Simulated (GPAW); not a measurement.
## Second-order optical response of BeS

Wanted: χ(2) of BeS below and across the gap. The cell comes from an older database entry, whose edges can differ from later determinations, mostly by under a per cent.

Method: DFT, PBE, plane-wave PAW (GPAW data sets), scalar-relativistic, independent-particle second-harmonic generation, in GPAW 26.7.0.

The database entry behind the starting cell differs from later determinations by our own check (0.1 to 0.3 % short, probably kX units), so it need not match the best structure at ambient conditions.

## (1) The starting structure

The structure is cubic, space group F-43m (No. 216). The conventional cell has a = 4.850 Å, b = 4.850 Å, c = 4.850 Å, α = 90.00°, β = 90.00°, γ = 90.00°. Nearest to S lie 4 Be at 2.10 Å. Nearest to Be lie 4 S at 2.10 Å. Farther neighbours and most contacts between anions are not listed.

## (2) Ground state

The self-consistent density comes first; it also tells whether there is a gap, which decides the occupations and the need for a Drude term.

This step: DFT, PBE, plane-wave PAW (GPAW data sets), scalar-relativistic, ground state (GPAW 26.7.0).

gs.py reads:

```python
from ase import Atoms
from ase.dft.bandgap import bandgap
from gpaw import GPAW, PW, FermiDirac

atoms = Atoms(['S', 'Be'],
              cell=[[0.000000000000, 2.425000000000, 2.425000000000],
                    [2.425000000000, 0.000000000000, 2.425000000000],
                    [2.425000000000, 2.425000000000, 0.000000000000]],
              scaled_positions=[[0.750000000000, 0.750000000000, 0.750000000000],
                                [0.000000000000, 0.000000000000, 0.000000000000]],
              pbc=[True, True, True])
atoms.calc = GPAW(mode=PW(500), xc='PBE', kpts={'size': (8, 8, 8), 'gamma': True},
                  occupations=FermiDirac(0.05), maxiter=150, txt='gs.txt')
print('energy (eV)', atoms.get_potential_energy())
print('Fermi level (eV)', atoms.calc.get_fermi_level())
print('valence electrons', atoms.calc.get_number_of_electrons())
print('gap (eV)', bandgap(atoms.calc, output=None)[0])
print('direct gap (eV)', bandgap(atoms.calc, direct=True, output=None)[0])
atoms.calc.write('gs.gpw')
```

Run with:

```sh
> OMP_NUM_THREADS=1 python gs.py
```

Numbers of over 12 decimals in the logs are rounded to 6 here.

What it wrote:

```text
__  _  _
 | _ |_)|_||  |
 |__||  | ||/\| - 26.7.0

Versions:
  Python: 3.12.14
  ASE:    3.29.0
  Numpy:  2.5.5
  Scipy:  1.18.1
  Libxc:  7.0.0

Input parameters:
  mode=PW(ecut=500.0),
  kpts=MonkhorstPack(size=(8, 8, 8), gamma=True),
  maxiter=150,
  occupations=Occupations(name='fermi-dirac', width=0.05, fixmagmom=False),
  xc=XC(name='PBE')

Diagonalizing LCAO Hamiltonian
Converting LCAO to pw mode

[...]
|          6 |        10.337 |     0.000 |
|          7 |        10.567 |     0.000 |

Gap: 3.103 eV
Transition (v -> c):
  (s=0, k=0, n=3, [0.00, 0.00, 0.00]) -> (s=0, k=24, n=4, [0.50, 0.50, 0.00])
Direct/indirect transitions are different
Direct gap: 5.644 eV
Transition at: (s=0, k=0, n=3, [0.00, 0.00, 0.00])

--- standard output ---
energy (eV) -9.917998
Fermi level (eV) 6.560038
valence electrons 8.0
gap (eV) 3.103316
direct gap (eV) 5.644377
[key lines of the parts left out:]
Converged in 8 steps
Free energy:      -9.917998
dipole moment: (-1.681659, -1.681659, -1.681659)  # |e|*Ang
```

Elapsed: 3.6 s, on 1 thread of Arm Neoverse V2, shared host; peak memory 0.12 GiB.

Read-outs, printed or worked out from the files:

| Quantity | Value |
| --- | --- |
| energy | -9.918 eV |
| Fermi energy | 6.560 eV |
| gap on the k-mesh | 3.103 eV |
| direct gap on the mesh | 5.644 eV |
| electrons | 8 |

There is a gap, 3.10 eV on this mesh (points off the mesh can give less).

## (3) Momentum matrix elements

First the matrix elements, on the mesh without point-group folding.

This step: DFT, PBE, plane-wave PAW (GPAW data sets), scalar-relativistic, bands at fixed density, momentum matrix elements (GPAW 26.7.0).

nlo.py reads:

```python
from ase.dft.bandgap import bandgap
from gpaw import GPAW, FermiDirac
from gpaw.nlopt.matrixel import make_nlodata

calc = GPAW('gs.gpw').fixed_density(kpts={'size': (12, 12, 12), 'gamma': False}, nbands=22, convergence={'bands': 16},
                                    occupations=FermiDirac(0.001), symmetry={'point_group': False, 'time_reversal': True}, txt='nlo.txt')
print('gap (eV)', bandgap(calc, output=None)[0])
print('direct gap (eV)', bandgap(calc, direct=True, output=None)[0])
print('top band over the Fermi level (eV)', min(calc.get_eigenvalues(kpt=k)[15] for k in range(len(calc.get_ibz_k_points()))) - calc.get_fermi_level())
calc.write('nlo.gpw', mode='all')
make_nlodata('nlo.gpw', ni=0, nf=16).write('mml.npz')
```

Run with:

```sh
> OMP_NUM_THREADS=1 python nlo.py
```

What it wrote:

```text
Diagonalizing LCAO Hamiltonian
Converting LCAO to pw mode
convergence criteria:
- Maximum integral of absolute [eigenst]ate change: 4e-08 eV^2 / valence electron
maximum number of iterations: 150

SCF iterations
|iter     |      energy | eigst |  dens |
|iter:   1||             | +2.82 |       |
|iter:   2||             | +1.24 |       |
|iter:   3||             | -1.13 |       |
|iter:   4||             | -2.85 |       |
|iter:   5||             | -4.73 |       |
|iter:   6||             | -6.20 |       |
|iter:   7||             | -7.45c|       |
SCF steps: 7
  __  _  _
[...]
Versions:
  Python: 3.12.14
  ASE:    3.29.0
  Numpy:  2.5.5
  Scipy:  1.18.1
  Libxc:  7.0.0

Input parameters:
  mode=PW(ecut=500.0),
  convergence={'bands': 16},
  gpts=array([18, 18, 18]),
  kpts=MonkhorstPack(size=(12, 12, 12), gamma=False),
  maxiter=150,
  nbands=22,
  occupations=Occupations(name='fermi-dirac', width=0.001, fixmagmom=False),
  parallel={},
  symmetry=Symmetry(point_group=False),
  xc=XC(name='PBE')

--- standard output ---
gap (eV) 3.215837
direct gap (eV) 5.619513
top band over the Fermi level (eV) 20.245222
At least 0.02 GB of memory is required on master.
Calculating momentum matrix elements for spin channel 0.
6.209885s |----------------------------------------| Time: 2.944s
```

It took 2.5 min on 1 thread; peak memory 0.54 GiB.

This step gave:

| Quantity | Value |
| --- | --- |
| direct gap on the mesh | 5.620 eV |

## (4) Second-harmonic generation

The second-order response, which needs sums over three bands.

This step: DFT, PBE, plane-wave PAW (GPAW data sets), scalar-relativistic, independent-particle second-harmonic generation (GPAW 26.7.0).

shg.py reads:

```python
import numpy as np
from gpaw.mpi import world
from gpaw.nlopt.basic import NLOData
from gpaw.nlopt.shg import get_shg

nlodata = NLOData.load('mml.npz', comm=world)
w = np.linspace(0.05, 6, 121)
for pol in ['xyz']:
    x = get_shg(nlodata, freqs=w, eta=0.05, pol=pol, eshift=0, gauge='lg', out_name=f'shg_{pol}.npy')
    np.savetxt(f'shg_{pol}.txt', np.c_[w, x[1].real * 1e12, x[1].imag * 1e12], fmt='%.5g', header='eV, Re and Im chi(2) in pm/V')
```

Run with:

```sh
> OMP_NUM_THREADS=1 python shg.py
```

What it wrote:

```text

--- standard output ---
Calculating SHG spectrum (in 1 cores).
Calculation in the lg gauge for element xyz.
At least 60.75 MB of memory is required.
26.214340s |----------------------------------------| Time: 12.933s
```

It took 14 s on 1 thread; peak memory 0.1 GiB.

This step gave:

- largest chi(2) component at low energy: 4.568 pm/V
- largest chi(2) at a resonance: 123.7 pm/V

The |χ(2)(−2ω;ω,ω)|, xyz by pump photon energy:

```
pump photon energy (eV)  |χ(2)(−2ω;ω,ω)|, xyz (pm/V)
                   0.25                         4.60
                   0.50                         4.71
                   0.75                         4.90
                   1.00                         5.19
                   1.25                         5.60
                   1.50                         6.17
                   1.75                         6.96
                   2.00                         8.08
                   2.25                         9.66
                   2.50                         11.8
                   2.75                         13.0
                   3.00                         65.6
                   3.25                         64.4
                   3.50                         34.4
                   3.75                         80.0
                   4.00                         88.1
                   4.25                         66.7
                   4.50                         40.7
                   4.75                         17.7
                   5.00                         12.4
                   5.25                         21.5
                   5.50                         55.6
                   5.75                         92.8
                   6.00                         51.0
```

## (5) What came out

```yaml
largest_chi_2_component_at_low_energy_second_harmonic_generation_xyz: 4.57 pm/V
```

**Reading.** The largest component at low energy is 4.57 pm/V; the highest resonance of the components run reaches 124 pm/V on the program's fine grid, a height that hangs on mesh and broadening. Heights and fine structure depend on the k-mesh and the broadening typed. These are independent-particle sums without local fields or excitons, and a gap that is too small makes χ(2) too large. Besides steps told in other documents, this task had 1 run with a known fault of program or setting; those not told in a step above aren't shown.

[Machine, clock and banner lines and Python warnings are left out of the logs.]

[Logs are printed without paths, hosts, clocks, repeated set-up lines and the standing remarks that a program may print on its own settings, such as how far it seeks lower states.]

[Hosts, paths, dates, database ids (printed as entryN), source tags and the programs' standing remarks are cut or masked in the printed files.]
